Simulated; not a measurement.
## Where Na_Mg puts its levels in the gap of MgF2 (P4_2/mnm)

Wanted: the transition levels of a substitutional impurity in MgF2 (P4_2/mnm), from a cell of 72 host atoms with 1 Mg taken out and 1 Na put in.

Main program and level: unnamed code; place-levels on PBEsol runs: charge-transition levels and formation energies with image-charge correction and potential alignment at the atomic sites; PAW set soft_1.

## (1) The starting structure

The cell holds 72 atoms: 23 Mg, 48 F and 1 Na. Its edges and angles: a = 9.279 Å, b = 9.279 Å, c = 9.191 Å, α = 90.0°, β = 90.0°, γ = 90.0°. It derives from MgF2 (space group P4_2/mnm). Nearest the centre at fractional (0.500, 0.500, 0.667): Na68 at 0.00 Å, F15 at 1.99 Å, F71 at 1.99 Å, F28 at 2.00 Å, F54 at 2.00 Å, F34 at 2.00 Å, F48 at 2.00 Å, Mg62 at 3.06 Å.

Coordinates:

```xyz
72
Lattice="9.2787 0.0000 0.0000 0.0000 9.2787 0.0000 0.0000 0.0000 9.1909" Properties=species:S:1:pos:R:3 pbc="T T T"
Mg    2.3197    2.3197    1.5318
Mg    0.0000    0.0000    0.0000
F     3.2315    3.2315    0.0000
F     3.7276    0.9118    1.5318
F     1.4079    1.4079    0.0000
F     0.9118    3.7276    1.5318
Mg    2.3197    2.3197    4.5955
Mg    0.0000    0.0000    3.0636
F     3.2315    3.2315    3.0636
F     3.7276    0.9118    4.5955
F     1.4079    1.4079    3.0636
F     0.9118    3.7276    4.5955
Mg    2.3197    2.3197    7.6591
Mg    0.0000    0.0000    6.1273
F     3.2315    3.2315    6.1273
F     3.7276    0.9118    7.6591
F     1.4079    1.4079    6.1273
F     0.9118    3.7276    7.6591
Mg    2.3197    6.9591    1.5318
Mg    0.0000    4.6394    0.0000
F     3.2315    7.8709    0.0000
F     3.7276    5.5512    1.5318
F     1.4079    6.0472    0.0000
F     0.9118    8.3669    1.5318
Mg    2.3197    6.9591    4.5955
Mg    0.0000    4.6394    3.0636
F     3.2315    7.8709    3.0636
F     3.7276    5.5512    4.5955
F     1.4079    6.0472    3.0636
F     0.9118    8.3669    4.5955
Mg    2.3197    6.9591    7.6591
Mg    0.0000    4.6394    6.1273
F     3.2315    7.8709    6.1273
F     3.7276    5.5512    7.6591
F     1.4079    6.0472    6.1273
F     0.9118    8.3669    7.6591
Mg    6.9591    2.3197    1.5318
Mg    4.6394    0.0000    0.0000
F     7.8709    3.2315    0.0000
F     8.3669    0.9118    1.5318
F     6.0472    1.4079    0.0000
F     5.5512    3.7276    1.5318
Mg    6.9591    2.3197    4.5955
Mg    4.6394    0.0000    3.0636
F     7.8709    3.2315    3.0636
F     8.3669    0.9118    4.5955
F     6.0472    1.4079    3.0636
F     5.5512    3.7276    4.5955
Mg    6.9591    2.3197    7.6591
Mg    4.6394    0.0000    6.1273
F     7.8709    3.2315    6.1273
F     8.3669    0.9118    7.6591
F     6.0472    1.4079    6.1273
F     5.5512    3.7276    7.6591
Mg    6.9591    6.9591    1.5318
Mg    4.6394    4.6394    0.0000
F     7.8709    7.8709    0.0000
F     8.3669    5.5512    1.5318
F     6.0472    6.0472    0.0000
F     5.5512    8.3669    1.5318
Mg    6.9591    6.9591    4.5955
Mg    4.6394    4.6394    3.0636
F     7.8709    7.8709    3.0636
F     8.3669    5.5512    4.5955
F     6.0472    6.0472    3.0636
F     5.5512    8.3669    4.5955
Mg    6.9591    6.9591    7.6591
Na    4.6394    4.6394    6.1273
F     7.8709    7.8709    6.1273
F     8.3669    5.5512    7.6591
F     6.0472    6.0472    6.1273
F     5.5512    8.3669    7.6591
```

The host's dielectric constants go in as inputs: (2.03, 2.03, 2.06) for the electrons alone, (5.73, 5.73, 4.84) with the ions, from a response run on this crystal (DFPT, PBEsol) at that run's own cell.

The cell's shortest repeat is 9.2 Å.

## (2) The runs of each charge state

A transition level is the Fermi level at which two charge states cost the same, so each charge needs its own total energy, at its own relaxed structure.

Each atom starts 0.05 Å or so off its site in a random direction: a symmetric start keeps its symmetry, and would miss off-centre moves and Jahn–Teller distortions. Forces are taken at one point at (¼, ¼, ¼). The cell holds 1 electron more than the neutral one, with a uniform background that keeps it neutral on the whole.

The sampling was tested on the host first: at the k-points planned (1x1x1 shifted 0.25 0.25 0.25) its energy lies 0.000 eV an atom from the dense-mesh value, under the bound of 0.02 eV set for this test; that bounds the host's error, not the defect's.

One state's input; the others differ in charge, spin, start and seed, and in occupations where the table says so.

Input file qm1.relax/input.yaml:

```yaml
crystal:
  lattice:
    - [4.63936861, 0.0, 0.0]
    - [0.0, 4.63936861, 0.0]
    - [0.0, 0.0, 3.06364118]
  atoms:
    - { symbol: Mg, position: [0.5, 0.5, 0.5] }
    - { symbol: Mg, position: [0.0, 0.0, 0.0] }
    - { symbol: F, position: [0.69653738, 0.69653738, 0.0] }
    - { symbol: F, position: [0.80346262, 0.19653738, 0.5] }
    - { symbol: F, position: [0.30346262, 0.30346262, 0.0] }
    - { symbol: F, position: [0.19653738, 0.80346262, 0.5] }
  supercell: [2, 2, 3]
  defects: [{ substitution: { at: 67, symbol: Na } }]
total_charge: -1
basis:
  ecutwfc: 420
  xc_grid: 2
hamiltonian:
  xc: pbesol
  pseudopotentials: { kind: paw, paw: { folder: soft_1 }, xc_functional: pbe }
kpoints:
  mp_grid: { grid: [1, 1, 1], shift: [0.25, 0.25, 0.25] }
scf:
  occupations: { method: fixed }
  max_iter: 100
output:
  forces: true
  charged_corrections: { epsilon: [2.03, 2.03, 2.06], static_epsilon: [5.73, 5.73, 4.84] }
relax:
  f_tol: 0.02
  max_steps: 80
  random_displacement: { amplitude: 0.05, seed: 2030 }
checkpoint:
  write: "../qm1.relax.run"
  compress: false
  write_wavefunctions: true
  write_every: 100000
```

Command:

```bash
> dft run input.yaml --threads 4 --pin off --max-ram 15073MiB --backend cpu --events-out ev --progress --plain --runs-dir out
```

Defect states can disperse in a cell of this size, so the energy is taken again at a 2×2×2 shifted mesh, on the relaxed structure.

The run of this state that the levels use, under PBEsol:

Input file qm1.point/input.yaml:

```yaml
crystal:
  checkpoint: "../qm1.relax.run"
  host: checkpoint
total_charge: -1
basis:
  ecutwfc: 420
  xc_grid: 2
hamiltonian:
  xc: pbesol
  pseudopotentials: { kind: paw, paw: { folder: soft_1 }, xc_functional: pbe }
kpoints:
  mp_grid: { grid: [2, 2, 2], shift: [0.5, 0.5, 0.5] }
scf:
  occupations: { method: fermi_dirac, width: 0.01 }
  max_iter: 100
output:
  forces: true
  eigenvalues: true
  charged_corrections:
    epsilon: [2.03, 2.03, 2.06]
    static_epsilon: [5.73, 5.73, 4.84]
    defect_position: [0.5, 0.5, 0.666667]
  eigenstates: { localisation: true }
  populations: true
  band_densities: [{ bands: [v1, v1] }, { bands: [c1, c1] }]
  write_density: true
  write_potential: true
  volumetric_format: npy
checkpoint:
  read: "../qm1.relax.run"
  write: "../qm1.point.run"
  compress: false
  write_wavefunctions: false
  write_every: 100000
```

Relaxations under PBEsol at one point at (¼, ¼, ¼); times on 4 threads of Arm Neoverse V1, shared host:

```
charge  moment (μB)  occupations        outcome  steps  largest displacement against the far atoms (Å)     time
    −1            0        fixed      converged      5                                            0.20     65 s
     0            1        fixed      converged      5                                            0.20  3.8 min
    +1            0        fixed      converged      5                                            0.20     99 s
    +1            2        fixed  not converged      2                                               -  4.7 min
    +1            2  fermi-dirac      converged      5                                            0.20    5 min
```

Single points under PBEsol at a 2×2×2 shifted mesh; times on 4 threads of Arm Neoverse V1, shared host:

```
charge  moment (μB)  occupations    outcome     time
    −1            0  fermi-dirac  converged     79 s
     0            1  fermi-dirac  converged    4 min
    +1            0  fermi-dirac  converged  2.1 min
    +1            2  fermi-dirac  converged  5.2 min
```

Distances (Å) from Na68 to the nearest atoms after relaxation with PBEsol:

```
charge  moment (μB)      1.      2.      3.      4.      5.      6.
    −1            0  F 2.13  F 2.13  F 2.20  F 2.20  F 2.20  F 2.20
     0            1  F 2.12  F 2.12  F 2.19  F 2.19  F 2.19  F 2.19
    +1            0  F 2.12  F 2.12  F 2.20  F 2.20  F 2.20  F 2.20
    +1            2  F 2.12  F 2.12  F 2.20  F 2.20  F 2.20  F 2.20
```

## (3) place-levels, PBEsol

A charged cell interacts with its images and the background, and its potential has another zero than the host's. place-levels removes the first by a point-charge model, screened by the static dielectric constant since the ions have relaxed around the charge, and the second by comparing potentials at atoms far from the defect.

The host is a run of the defect-free crystal in the same cutoffs, grids and k-points, so that basis and sampling errors cancel in part in the differences. Its band edges come from a run of the primitive cell that searches the zone for them. The host is run in a cell of 18 atoms on a matching mesh. Chemical potentials are energies per atom of Mg (hcp) and Na (bcc), run with the same functional and cutoff.

Input file levels.point.yaml:

```yaml
host:
  run: host.point.run
  levels_from: { run: edges.point.run }
states: [qm1.point.run, q0_M1.point.run, qp1.point.run, qp1_M2.point.run]
geometry_from:
  qm1.point.run: qm1.relax.run
  q0_M1.point.run: q0_M1.relax.run
  qp1.point.run: qp1.relax.run
  qp1_M2.point.run: qp1_M2.relax_smeared.run
  host.point.run: host.relax.run
chemical_potentials:
  Mg:
    energy: -1912.054729
    dataset: "<sha256 of the dataset>"
  Na:
    energy: -1475.868459
    dataset: <sha256 of the dataset>
epsilon: [2.03, 2.03, 2.06]
static_epsilon: [5.73, 5.73, 4.84]
vertical:
  - { from: qm1.point.run, to: qm1.point_neutral.run }
  - { from: qp1.point.run, to: qp1.point_neutral.run }
  - { from: qp1_M2.point.run, to: qp1_M2.point_neutral.run }
```

Command:

```bash
> dft place-levels levels.point.yaml -- --threads 4 --pin off --max-ram 15073MiB
```

Numbers of over 12 decimals in the logs are rounded to 6 here.

Output:

```text
[... repeated set-up lines and file paths are left out, and long positions are rounded to six places ...]
(+1/0) 0.000 eV above the valence edge (-0.313 eV without the band-filling correction), 6.887 eV under the conduction edge
(0/-1) 0.428 eV above the valence edge, 6.459 eV under the conduction edge
formation energy of charge +1: +6.176 eV with the Fermi level at the valence edge
formation energy of charge 0: +6.176 eV with the Fermi level at the valence edge
formation energy of charge -1: +6.605 eV with the Fermi level at the valence edge
vertical -1 to 0: no energy, since no alignment is typed
  the change from vertical[0].from (qm1.point.run) to vertical[0].to (qm1.point_neutral.run): by its potential at epsilon [2.03, 2.03, 2.06] it stands at 0.500 0.500 0.666, with an rms radius of about 4.8 Å (2.6 2.6 3.1 Å across the planes of the cell's [...]
vertical +1 to 0: no energy, since no alignment is typed
  the change from vertical[1].from (qp1.point.run) to vertical[1].to (qp1.point_neutral.run): by its potential at epsilon [2.03, 2.03, 2.06] it stands at 0.499 0.501 0.167, with an rms radius of about 7.1 Å (4.0 4.0 4.3 Å across the planes of the cell's [...]
vertical +1 to 0: no energy, since no alignment is typed
  the change from vertical[2].from (qp1_M2.point.run) to vertical[2].to (qp1_M2.point_neutral.run): by its potential at epsilon [2.03, 2.03, 2.06] it stands at 0.500 0.500 0.667, with an rms radius of about 5.6 Å (3.0 3.0 3.7 Å across the planes of the cell's [...]
  edges by pbesol of host.levels_from (edges.point.run), its mesh sampled to repeats of 27.57 Å (the valence edge +0.099 eV and the conduction edge -0.585 eV from those of the host's own run), gap 6.887 eV; the host is sampled to repeats of 26.12 Å
  the defect's cells are sampled to repeats of 26.12 Å, like sampling
  charge +1: -83990.3015 eV with its correction of +0.070 eV, at epsilon [5.73, 5.73, 4.84], aligned at sites: -0.3370 eV, mean over 37 atomic sites at or beyond 4.60 Å from the defect at [0.5000, 0.5000, 0.6667], with +0.000000 for the charge's moments and [...]
  charge 0: +0.000 eV for its dipole among its images, +0.000 omitted
  charge -1: -83985.7761 eV with its correction of +0.468 eV, at epsilon [5.73, 5.73, 4.84], aligned at sites: -0.0610 eV, mean over 37 atomic sites at or beyond 4.60 Å from the defect at [0.5000, 0.5000, 0.6667], with -0.024554 for the charge's moments and [...]
  charge +1: states[3] (qp1_M2.point.run) stands 0.072 eV higher, with a moment of 2.00 μB against 0.00
  states[3] (qp1_M2.point.run): levels filled in part (TS 0.017 eV): its energy is of no whole electron's
  of states[2] (qp1.point.run): it parts from the run at its places by a charge that spreads by about 4.3 Å along one vector (1.6 Å or more is wide), by its potential at epsilon [2.03, 2.03, 2.06], taken for that of held ions (one typed too small widens it), [...]
  of states[0] (qm1.point.run): it parts from the run at its places by a charge that spreads by about 3.1 Å along one vector (1.6 Å or more is wide), by its potential at epsilon [2.03, 2.03, 2.06], taken for that of held ions (one typed too small widens it), [...]
  of states[3] (qp1_M2.point.run): it parts from the run at its places by a charge that spreads by about 3.7 Å along one vector (1.6 Å or more is wide), by its potential at epsilon [2.03, 2.03, 2.06], taken for that of held ions (one typed too small widens [...]
  of vertical[0].from (qm1.point.run): it parts from the run at its places by a charge that spreads by about 3.1 Å along one vector (1.6 Å or more is wide), by its potential at epsilon [2.03, 2.03, 2.06], taken for that of held ions (one typed too small [...]
  of vertical[1].from (qp1.point.run): it parts from the run at its places by a charge that spreads by about 4.3 Å along one vector (1.6 Å or more is wide), by its potential at epsilon [2.03, 2.03, 2.06], taken for that of held ions (one typed too small [...]
  vertical[2].from (qp1_M2.point.run): levels filled in part (TS 0.017 eV): its energy is of no whole electron's
  of vertical[2].from (qp1_M2.point.run): its moments are held at its close (magnetization.spin_locking), by a field of 0.008 eV a Bohr magneton, and its energy and levels are of the state that this holds: a run that lets them go can end lower; [...]
```

Wall time 0.52 s (4 threads of Arm Neoverse V1, shared host).

Levels between the charges placed, in eV above the valence top:

```
        gap (eV)  (+1/0)  (0/−1)
PBEsol      6.89    0.00    0.43
```

Corrections by state:

```
charge  moment (μB)  image terms and alignment (eV)  band filling (eV)                               ε used  over the lowest of its charge, as the program ranks them, band filling apart (eV)
    +1          0.0                           0.070             -0.313  principal values (4.84, 5.73, 5.73)                                                                              0.000
     0          1.0                           0.000                  -                                    -                                                                              0.000
    −1          0.0                           0.468                  -  principal values (4.84, 5.73, 5.73)                                                                              0.000
    +1          2.0                           0.099                  -  principal values (4.84, 5.73, 5.73)                                                                              0.072
```

The charged structures listed were also run neutral, and place-levels reads from each pair, by the potential or the spins, how wide the charge is by which they differ; that can be the carrier of either run.

```
charge  rms radius (Å)  spread where it is widest against the cell (Å)  wide from (Å)  reading
    +1             7.1                                            4.32           1.59     wide
    −1             4.8                                            3.06           1.59     wide
```

The neutral runs of these pairs need not share the spin of the lowest neutral state, and very wide values only mean spread over the cell.

From the program's caveats on the states, each cut to its opening words:

- charge +1: it parts from the run at its places by a charge that spreads by about 4.3 Å along one vector (1.6 Å or more is wide), by its potential at epsilon [2.03, 2.03, [...]
- charge +1: a band-filling correction moves a carrier to the host's band edge, which changes its energy by -0.313 eV
- charge +1: its alignment with the host at atomic sites is doubtful: the mean over the far sites moves by +0.0606 eV from their farther parts to their nearer, more than [...]
- charge −1: it parts from the run at its places by a charge that spreads by about 3.1 Å along one vector (1.6 Å or more is wide), by its potential at epsilon [2.03, 2.03, [...]
- charge +1 (2 μB): it parts from the run at its places by a charge that spreads by about 3.7 Å along one vector (1.6 Å or more is wide), by its potential at epsilon [2.03, 2.03, [...]
- charge +1 (2 μB): its moments are held at its close (magnetization.spin_locking), by a field of 0.008 eV a Bohr magneton, and its energy and levels are of the state that this [...]

The host's formation energy from the elements is -3.531 eV per atom; it sets how far the chemical potentials can move.

Limit set by the element alone; other compounds of these elements are not counted. Chemical potentials from the elements' reference states: F 0.00 eV, Mg -10.59 eV, Na 0.00 eV. Formation energies (F-rich), with the Fermi level at the valence top and at the conduction bottom (gap 6.89 eV):

```
charge  at valence top (eV)  at conduction bottom (eV)  correction included (eV)
    +1                -4.42                       2.47                     -0.24
     0                -4.42                      -4.42                      0.00
    −1                -3.99                     -10.88                      0.47
```

```csv
Fermi level (eV),lowest formation energy (eV)
0.00,-4.42
0.63,-4.61
1.25,-5.24
1.88,-5.87
2.50,-6.49
3.13,-7.12
3.76,-7.75
4.38,-8.37
5.01,-9.00
5.64,-9.62
6.26,-10.25
6.89,-10.88
```

Limit set by the element alone; other compounds of these elements are not counted. Chemical potentials from the elements' reference states: Mg 0.00 eV, F -5.30 eV, Na 0.00 eV. Formation energy by charge state (Mg-rich; gap 6.89 eV):

```
charge  at valence top (eV)  at conduction bottom (eV)  correction included (eV)
    +1                 6.18                      13.06                     -0.24
     0                 6.18                       6.18                      0.00
    −1                 6.60                      -0.28                      0.47
```

| Fermi level (eV) | lowest formation energy (eV) |
| --- | --- |
| 0.00 | 6.18 |
| 0.63 | 5.98 |
| 1.25 | 5.35 |
| 1.88 | 4.73 |
| 2.50 | 4.10 |
| 3.13 | 3.48 |
| 3.76 | 2.85 |
| 4.38 | 2.22 |
| 5.01 | 1.59 |
| 5.64 | 0.97 |
| 6.26 | 0.34 |
| 6.89 | -0.28 |

## (4) What came out

* gap of the host: 6.89 eV (PBEsol)
* level (plus 1/0): 0.00 eV above the valence top (-0.31 eV above the valence top without the band-filling term)
* level (0/minus 1): 0.43 eV above the valence top
* lowest of the charges placed, just above the valence top (0.02 eV): 0
* lowest of the charges placed, just below the conduction bottom (0.02 eV): −1
* lowest formation energy at mid-gap of the charges run, F-rich: -7.43 eV
* lowest formation energy at mid-gap of the charges run, Mg-rich: 3.16 eV

What this shows: Of the charges placed (−1, 0 and +1), the lowest changes at 0.43 eV (0/−1) above the valence top, in a gap of 6.89 eV. (0/−1) lies nearer to a band edge than the share of the finite-size correction in it (0.47 eV), and that correction holds for a localised charge alone. Charges below −1 were not placed, so these runs say nothing of levels that involve them. States placed: +1 at 0 μB and 2 μB; 0 at 1 μB; −1 at 0 μB. Other spin states or structures, where not listed, weren't placed. The program finds carriers beyond a band edge of the host and adds a band-filling term at charge +1 (-0.31 eV); steps to such a charge show no bound level, and a defect level inside a band would be read the same way. Na is taken at its element; compounds, which aren't counted here, bound the chemical potentials and would shift these formation energies. The lowest formation energy (F-rich) is negative across the gap, so the defect would form by itself: these chemical potentials lie beyond what competing compounds allow, or the host is unstable against it. The program doubts the alignment of potentials for at least one state, a sign that the cell is small. Limits: PBEsol makes the gap too small and tends to spread out bound carriers; where a gas molecule sets a chemical potential or the host's formation energy, its binding is uncorrected.

[Logs are printed without paths, hosts, clocks, repeated set-up lines and the standing remarks that a program may print on its own settings, such as how far it seeks lower states.]

[Hosts, paths, dates, database ids (printed as entryN), source tags and the programs' standing remarks are cut or masked in the printed files.]

[Where a table of states has a column of steps, it counts the stored structures, which are thinned; the runs took as many ionic steps or more.]

[A defect's name tells the site on which it was built; relaxed atoms can leave that site.]

[For some hosts the program warned that the k-mesh of the response run may be too coarse for force constants and the static dielectric constant; such warnings are not shown here.]
